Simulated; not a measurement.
## Sc (P6_3/mmc, 2 atoms in the cell): pressure against volume, fitted and tested on a withheld row

System: Sc (P6_3/mmc, 2 atoms in the cell), 2 Sc in the cell. From the study “Sc (P6_3/mmc, 2 atoms in the cell): zone-centre modes under pressure”.

Method: DFT LDA, scalar-relativistic, plane waves, PAW; PAW set soft_1. Settings shared by all rows: cutoff 420 eV, 15×15×8 k-mesh. The PAW files were made for PBE; the program adapts parts of them to the functional of the run, but their partial waves stay those of PBE, an approximation that was not tested in this session. Only the zone centre was solved, so an instability at another wavevector cannot show here.

Each row is one cell with its response, relaxed at fixed volume as far as symmetry leaves anything free; energies are extrapolated to zero smearing, and E0 is that at rest; shape and atoms are relaxed in each cell where symmetry leaves them free; all runs use 15×15×8 k points and Methfessel-Paxton smearing of 0.2 eV.

Results; the value marked ? is withheld:

```
volume (Å³/atom)  pressure (GPa)
          20.263            7.67
          20.713            5.86
          21.163            4.20
          21.613            2.68
          22.064            1.28
          22.289            0.62
          22.514            0.00
          22.964           -1.18
          23.415               ?
          23.865           -3.26
```

**Question.** What pressure should the row at volume = 23.415 Å³/atom hold? Fit a suitable law to the other rows.

**Law.** The bulk modulus is B = −dP/d ln V, and it changes with volume, so the pressure is fitted as a parabola in u = ln(V/22.289). In symbols, P = c0 + c1 u + c2 u², with pressure in GPa.

**Fit.** Least squares on 9 rows gives c0 = 0.62023, c1 = -63.8413 and c2 = 105.071.

```
volume (Å³/atom)          u  computed     fit  computed − fit
          20.263  -0.095297      7.67   7.658           0.012
          20.713  -0.073332      5.86   5.867          -0.007
          21.163  -0.051839      4.20   4.212          -0.012
          21.613  -0.030798      2.68   2.686          -0.006
          22.064  -0.010146      1.28   1.279           0.001
          22.289          0      0.62   0.620           0.000
          22.514   0.010044      0.00  -0.010           0.010
          22.964   0.029834     -1.18  -1.191           0.011
          23.865    0.06832     -3.26  -3.251          -0.009
```

At V = 22.289, where u = 0, the slope gives B = −dP/d ln V = 63.8 GPa. The fit crosses zero pressure at u = 0.00988, V = 22.51 Å³/atom.

**Prediction.** At volume = 23.415 Å³/atom, u = 0.049284, so the law predicts -2.271 GPa. The computed value is -2.26 GPa, 0.011 above the prediction (0.5 % of it). The row lies between fitted rows, so this is an interpolation. The miss is 1.3 times the rms residual of the fit, 0.009.

Wall times in the study that this comes from, which may hold more runs than are used here (LDA, Sc, 2 atoms, k-mesh 15×15×8, cutoff 420 eV), all on 4 threads of AMD EPYC 9B45 (Zen 5), shared host:

| run | runs | wall time |
| --- | --- | --- |
| cell relaxation | 12 | 1.1 to 2.5 s each |
| DFPT phonons | 10 | 5.5 to 6.1 s each |

[Logs are printed without paths, hosts, clocks, repeated set-up lines and the standing remarks that a program may print on its own settings, such as how far it seeks lower states.]

[Hosts, paths, dates, database ids (printed as entryN), source tags and the programs' standing remarks are cut or masked in the printed files.]
